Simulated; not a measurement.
# H_i (6-fold void) (+1) in a 64-atom cell of AlH3 (Fd-3m), part 2 of 2

Aim: the structure, spin and electronic states of H_i (6-fold void) in AlH3 (Fd-3m) with charge +1. The model is a cell of 64 host atoms with 1 H put in.

Plane-wave PAW DFT, PBEsol; relaxation and single points of a defect supercell at fixed charge in a uniform background.

So far: Starting point; Geometry, PBEsol.

## 2. Geometry, PBEsol (continued)

Level of this step: plane-wave PAW DFT, PBEsol; relaxation of all atoms of a defect supercell at fixed charge in a uniform background.

The steps of the relaxation (22 of 37):

```
step  energy less that of the first step (eV)  largest force component (eV/Å)
   1                                   0.0000                          0.8743
   3                                  -1.0845                          1.1245
   4                                  -1.4900                          1.7680
   6                                  -2.5410                          2.0421
   8                                  -3.3034                          5.5770
  10                                  -4.1162                          0.3911
  11                                  -4.2243                          0.1004
  13                                  -4.2983                          0.2157
  15                                  -4.3513                          0.1312
  16                                  -4.3708                          0.1461
  18                                  -4.3951                          0.1856
  20                                  -4.4019                          0.1440
  22                                  -4.4103                          0.0456
  23                                  -4.4160                          0.0736
  25                                  -4.4341                          0.0478
  27                                  -4.4742                          0.3527
  28                                  -4.4746                          0.2416
  30                                  -4.4853                          0.0813
  32                                  -4.4870                          0.0848
  34                                  -4.4878                          0.0286
  35                                  -4.4881                          0.0055
  37                                  -4.4882                          0.0131
```

Relaxation steps 8, 24, 29, 31, 36 were tried and not accepted.

The atoms that moved most (Å, from the sites as typed, ahead of the random displacement, the mean shift of all atoms taken out):

```
atom      dx      dy      dz  length
 H21   0.232  -0.307   2.071   2.106
 H65   0.372   0.910  -0.024   0.984
 H29  -0.270  -0.528   0.319   0.673
 H26   0.245   0.514   0.318   0.652
 H48   0.134  -0.315  -0.182   0.388
 H35  -0.183  -0.269  -0.209   0.387
 H45  -0.156   0.293  -0.191   0.383
 H37   0.166   0.244  -0.206   0.360
```

The largest force component ends at 0.0131 eV/Å, within the tolerance of 0.02 eV/Å. The energy fell by 4.49 eV, counted from the randomly displaced start.

Neighbours of H65 at the end:

```
atom  distance (Å)
 H21         0.764
 H25         2.547
 H39         2.548
 H52         2.651
 H61         2.660
 H53         2.925
 H60         3.029
 H47         3.049
 H33         3.056
 H30         3.095
```

Among the atoms that came to bonding distance: H65–H21 0.76 Å (from 2.29).

## 3. Levels and charges at this geometry

The relaxed structure is kept and the sampling changed to a 2×2×2 shifted mesh. This run also reports how far each state near the gap is spread.

The sampling is now a 2×2×2 shifted mesh.

File qp1.point/input.yaml:

```yaml
crystal:
  checkpoint: "../qp1.relax_smeared.run"
  host: checkpoint
total_charge: 1
basis:
  ecutwfc: 420
  xc_grid: 2
hamiltonian:
  xc: pbesol
kpoints:
  mp_grid: { grid: [2, 2, 2], shift: [0.5, 0.5, 0.5] }
scf:
  occupations: { method: fermi_dirac, width: 0.01 }
  max_iter: 60
output:
  forces: true
  eigenvalues: true
  charged_corrections:
    epsilon: 3.61
    static_epsilon: 7.73
    defect_position: [0.93009, 0.93009, 0.93009]
  eigenstates: { localisation: true }
  populations: true
  band_densities: [{ bands: [v1, v1] }, { bands: [c1, c1] }]
  write_density: true
  write_potential: true
  volumetric_format: npy
checkpoint:
  read: "../qp1.relax_smeared.run"
  write: "../qp1.point.run"
  compress: false
  write_wavefunctions: false
  write_every: 100000
```

Started as:

```console
$ dft run input.yaml --threads 4 --pin off --max-ram 7536MiB --backend cpu --events-out ev --progress --plain --runs-dir out
```

Numbers of over 12 decimals in the logs are rounded to 6 here.

Output:

```text
[...]
crystal.checkpoint: the structure is that of <dir>, a `relax` run, at its step 37: its result, under pbesol at a charge of 1 e; 65 atoms read, 0 with a starting moment; crystal.structure_sha256 for this input is
[...]
Crystal: 65 atoms, lattice volume = 734.122 Å³
Basis set: ecut = 420 eV, 14363 PW (Γ), exchange–correlation on 128×128×128 points (8 copies of the dense FFT grid, shifted against one another)
Bands: 113, of which v1, the nominal top of the filled ones, is band 48 counted from 1 (47 counted from 0)
Symmetry: 1 space group operations
[...]
k-points: 4 of 8 (time reversal used)
[...]
iter 1 solved again at ethr=3.73e-6 eV; its pass at ethr=3.10e-3 eV (dr2=3.58e-3 eV) is discarded
[...]
SCF iter   5: F=-9159.550070 eV  HF=-9159.550070 eV  |F-HF|=4.74e-8  |Δ(HF+E_count)|=   7.53e-8  Δρ=1.54e-6  dr2=4.13e-8  ethr=1.04e-10  ⟨swp⟩=13.8  Hψ=2905  notcnv=0
SCF 1 converged in 5 iterations: F = -9159.550070 eV  dr2 = 4.13e-8
[...]
WARN: The input density's exchange-correlation potential varies sharply where the density is thin. Do not read a vacuum level from v_tot or v_xc, or from such a field of the output density. [...]
SCF converged after 5 iterations
Free energy (F): -9159.550070 eV
[...]
Internal energy: -9159.550070 eV  (E = F + TS)
E sigma→0 (E₀):  -9159.550070 eV
Fermi energy:    1.011322 eV
[...]
--- Forces (eV/Å), atoms counted from 1 ---
  atom   1  Al     0.00482028     0.00580153     0.01158802
  atom   2  Al    -0.00723371     0.00225292     0.00600676
  [... 1 atom left out ...]
  atom   4  Al     0.00022026     0.00562200    -0.00383596
  [... 3 atoms left out ...]
  atom   8  Al     0.00514155     0.00388393     0.00157896
  [... 3 atoms left out ...]
  atom  12  Al    -0.01516893    -0.02860390    -0.01357462
  [... 8 atoms left out ...]
  atom  21  H     -0.01402398     0.01074795    -0.00006545
  [... 8 atoms left out ...]
  atom  30  H      0.02038317    -0.01317113     0.01791277
  [... 8 atoms left out ...]
  atom  39  H     -0.00957952     0.02081647     0.01826139
  [... 4 atoms left out ...]
  atom  44  H     -0.01200075    -0.00615488     0.01331621
  [... 7 atoms left out ...]
  atom  52  H     -0.00347998     0.01541934     0.01763223
  [... 7 atoms left out ...]
  atom  60  H      0.00728902    -0.00416283     0.00437160
  [... 4 atoms left out ...]
  atom  65  H      0.01383128    -0.00945550    -0.00246064
  max |Σ_I F_I| component: 6.00e-5 eV/Å
--- Charged-cell corrections in eV (Makov–Payne, q = +1.000 e, ε = 3.610 of the electrons, 7.730 with the ions) ---
[...]
E_corr1          = +0.627283  (monopole, q²α_M/2εL)
  F Makov-Payne    = n/a  (the rows are of the electrons' constant alone; dft place-levels tells what screens the charge)
[...]
--- Band table (eV) ---
[...]
[... further k-points left out ...]
--- Löwdin populations: 65 sites ---
  site symbol       q [e]
     0     Al      2.2968
     1     Al      2.2859
  [... 1 atom left out ...]
     3     Al      2.2919
  [... 3 atoms left out ...]
     7     Al      2.2967
  [... 3 atoms left out ...]
    11     Al      2.2518
  [... 8 atoms left out ...]
    20      H      0.9768
  [... 8 atoms left out ...]
    29      H      1.1980
  [... 8 atoms left out ...]
    38      H      1.1979
  [... 4 atoms left out ...]
    43      H      1.1980
  [... 7 atoms left out ...]
    51      H      1.1778
  [... 7 atoms left out ...]
    59      H      1.1967
  [... 4 atoms left out ...]
    64      H      0.9762
  spilling = 0.013784 (of n_electrons = 96.000000)
--- Band densities, each state counted as filled ---
  window                                       electrons  max residual (eV)  cut levels
  bands: [v1, v1]                               2.000000             3.5e-9           0
  bands: [c1, c1]                               2.000000             3.9e-4           0
```

Wall time 19 s (4 threads of Arm Neoverse V1, shared host); peak memory 1.7 GiB; 72 s of CPU time.

Under PBEsol at a 2×2×2 shifted mesh the largest force component on this structure is 0.03 eV/Å.

States next to the filling edge at the first k-point, on the run's own zero (eigenstates.tsv). The participation number counts the atoms that a state is spread over, of 65; bands count from 0.

```
spin  band  energy (eV)  occupation  participation  largest share on  share
both    42       -1.531        2.00           38.7               H23   0.05
both    43       -1.372        2.00           36.0               H20   0.06
both    44       -1.100        2.00           35.6               H62   0.06
both    45       -1.005        2.00           40.0               H61   0.06
both    46       -0.736        2.00           31.4               H46   0.07
both    47       -0.554        2.00           40.9               H38   0.05
both    48        2.569        0.00           33.7              Al12   0.07
both    49        3.229        0.00           54.4              Al11   0.04
both    50        3.275        0.00           54.4              Al14   0.03
both    51        3.389        0.00           50.6              Al12   0.04
both    52        3.562        0.00           52.5               Al1   0.04
```

Under PBEsol at the first k-point of a 2×2×2 shifted mesh, the highest filled state is spread over 41 of 65 atoms, and the lowest empty one, 3.12 eV above it, is spread over 34 of 65 atoms.

Löwdin populations of the atoms near the centre, and their excess over far atoms of the same element, which can also hold differences between inequivalent host sites (the log counts sites from 0):

```
atom  distance from the centre (Å)  electrons  excess
 H21                          0.93      0.977  -0.217
 H65                          0.99      0.976  -0.218
 H44                          2.22      1.198   0.004
 H39                          2.28      1.198   0.004
 H30                          2.28      1.198   0.004
 H52                          2.31      1.178  -0.016
 H60                          2.32      1.197   0.003
 Al8                          2.84      2.297   0.007
```

Smooth density of the highest filled band in the ac plane at fractional y = 0.930, through the centre, with atoms of Al and H within 0.45 Å of it.

Ten steps, logarithmic in the rise over the least value, from '0' (0.00 × 1e-2 Å⁻³) to '9' (3.51 × 1e-2 Å⁻³), each cell a mean:
```
0000247887411125787531000
0000135765301225776420000
0000013443113322454310000
0000001111134543234431000
0000111111345554456653100
0001223222345444568974200
0011233222223322468975210
1111122111111111246765311
3221110000000000123443222
4421111000000000023554234
5531333210000000146776334
5533555320000001257997424
4434666421000001358997413
4434665320000000246886312
4422443210000000124554213
4432233210000000011222124
4433456531111100000001124
3333578753223321111111123
1113578754345432112211111
0002357654456532111110000
0001234542355431011100000
0000124554234311233210000
0000136776422113555320000
0000247887511124676521000
```
Columns run along a (9.0 Å), rows up along c (9.0 Å). Atoms in or near the plane, at fractional coordinates: Al at (0.14, 0.37), H at (0.03, 0.93), H at (0.78, 0.48), H at (0.25, 0.23), H at (0.76, 0.74).

Smooth density of the lowest empty band in the ac plane at fractional y = 0.930, through the centre, with atoms of Al and H within 0.45 Å of it.

Ten steps, logarithmic in the rise over the least value, from '0' (0.000 Å⁻³) to '9' (0.084 Å⁻³), each cell a mean:
```
3210001221101222110000012
3210000000012343333210012
1100001122113555565420000
2110001233213666677520122
4432101233214677887522455
6553201232213577887535677
7765310122102456666457888
8765420011000234443478999
8765420000000012212578999
7654210000000000012567898
5321100000000000012456776
1233332100000000001234442
3566554200000000001111001
4555554310000000001211112
2333454310000000001111111
2323444310000000001110012
4443344210000000000000124
5443343211110000000001234
4433333112221101000001233
3332222233332111111001123
2222122333322122221101112
1111123444321122222110011
1111123554310112222100001
1110013443210111111000001
```
Columns run along a (9.0 Å), rows up along c (9.0 Å). Atoms in or near the plane, at fractional coordinates: Al at (0.14, 0.37), H at (0.03, 0.93), H at (0.78, 0.48), H at (0.25, 0.23), H at (0.76, 0.74).

Valence density in the ac plane at fractional y = 0.930, through the centre, with atoms of Al and H within 0.45 Å of it. It is the smooth field of the valence electrons, not physical close to the nuclei.

Values in units of 1e-1 e/Å³, 13 rows by 16 columns, each cell a mean:
```
4.4 1.6 0.3 0.6 2.1 2.8 1.5 1.1 1.3 1.6 2.7 2.8 1.1 0.3 0.5 2.1
2.8 1.1 0.2 0.2 0.6 0.7 0.7 1.3 2.2 1.5 1.3 1.8 1.1 0.4 0.4 1.5
0.4 0.2 0.2 0.3 0.3 0.3 0.7 2.1 3.4 2.2 1.7 3.5 4.5 1.7 0.5 0.4
0.2 0.2 0.2 0.4 0.4 0.2 0.3 0.9 1.3 1.0 1.3 4.8 9.5 3.8 1.1 0.4
0.8 0.5 0.3 0.3 0.2 0.1 0.1 0.1 0.2 0.2 0.4 1.4 2.9 2.2 1.1 1.0
2.6 1.5 0.8 0.6 0.4 0.1 0.0 0.0 0.0 0.0 0.2 0.9 2.6 2.6 1.7 2.1
2.5 2.1 1.9 1.9 1.0 0.3 0.1 0.0 0.0 0.0 0.2 1.6 5.8 4.7 1.8 1.6
1.9 1.6 1.4 1.9 1.2 0.3 0.1 0.0 0.0 0.0 0.2 0.8 2.4 2.0 1.0 1.2
3.5 2.1 1.2 2.3 2.0 0.7 0.2 0.2 0.1 0.1 0.1 0.3 0.5 0.5 0.8 2.1
2.0 1.5 2.0 6.4 8.3 2.5 1.0 1.1 1.0 0.4 0.2 0.4 0.4 0.3 0.5 1.3
0.3 0.4 0.9 3.6 5.8 2.8 1.9 3.3 2.8 1.0 0.4 0.3 0.3 0.2 0.1 0.2
0.1 0.1 0.2 0.8 1.8 1.7 1.3 2.3 1.8 0.8 0.5 0.4 0.2 0.1 0.1 0.1
0.6 0.3 0.2 0.7 2.6 3.6 2.1 1.4 1.1 1.1 1.6 1.7 0.7 0.2 0.2 0.5
```
Columns run along a (9.0 Å), rows up along c (9.0 Å). Atoms in or near the plane, at fractional coordinates: Al at (0.14, 0.37), H at (0.03, 0.93), H at (0.78, 0.48), H at (0.25, 0.23), H at (0.76, 0.74).

From the caveats of place-levels on the PBEsol run of this state at a 2×2×2 shifted mesh, each cut to its opening words:

- charge +1: how wide its charge is, is not read beside other atoms or cores, and a band state would take no correction
- charge +1: its alignment with the host at atomic sites is doubtful: the cell is too small to show whether the defect's potential has decayed: take a larger one

## 4. Summary of results

```json
{
 "charge": "+1",
 "total moment": "none, the run has no spin polarisation",
 "energy gained in the first finished relaxation of this state as set up": "4.49 eV, from the start as set up",
 "largest displacement from the places given at the start": "2.11 Å",
 "neighbours of H65": "H 0.76, H 2.55, H 2.55, H 2.65, H 2.66, H 2.93 Å",
 "highest filled state at the first k-point": "spread over 41 of 65 atoms",
 "lowest empty state at the first k-point": "3.12 eV above it, spread over 34 of 65 atoms"
}
```

In words: At charge +1 the cell relaxes by 4.49 eV from its start (a figure that depends in part on that start) in its first finished relaxation; after the last one (PBEsol) atoms stand up to 2.11 Å from the places given at the start; at the first k-point the highest filled state is spread over 41 of 65 atoms and the lowest empty one lies 3.12 eV above it. place-levels (PBEsol) holds charge +1 at 0 μB (lowest) and 2 μB (3.33 eV over the lowest), and puts (+1/0) at 2.75 eV (no change of the lowest state) above the valence top, with a gap of 2.94 eV. The energy fell by 4.488 eV from the randomly displaced start; against the sites as typed, H21 ends farthest off, by 2.11 Å, once the mean shift is taken out. H65 ends 0.99 Å from where it was put, so the defect's name tells the start alone. Atoms in the farther half of the cell moved by 0.10 Å (median): the host may distort by itself, the coarse k-points may move its atoms, or the cell is too small for the defect's strain, so these moves and energies may not be those of an isolated defect. Against a neutral run at the same places, place-levels reads the difference in charge as wide (2.23 Å where it is widest against the cell, wide from 1.56 Å); the carrier so read can be that of either run. Fixed occupations did not converge here, and a width of 0.01 eV did. What this leaves open: PBEsol makes the gap too small and tends to spread out bound carriers.

[Logs are printed without paths, hosts, clocks, repeated set-up lines and the standing remarks that a program may print on its own settings, such as how far it seeks lower states.]

[Hosts, paths, dates, database ids (printed as entryN), source tags and the programs' standing remarks are cut or masked in the printed files.]

[A defect's name tells the site on which it was built; relaxed atoms can leave that site.]

[For some hosts the program warned that the k-mesh of the response run may be too coarse for force constants and the static dielectric constant; such warnings are not shown here.]
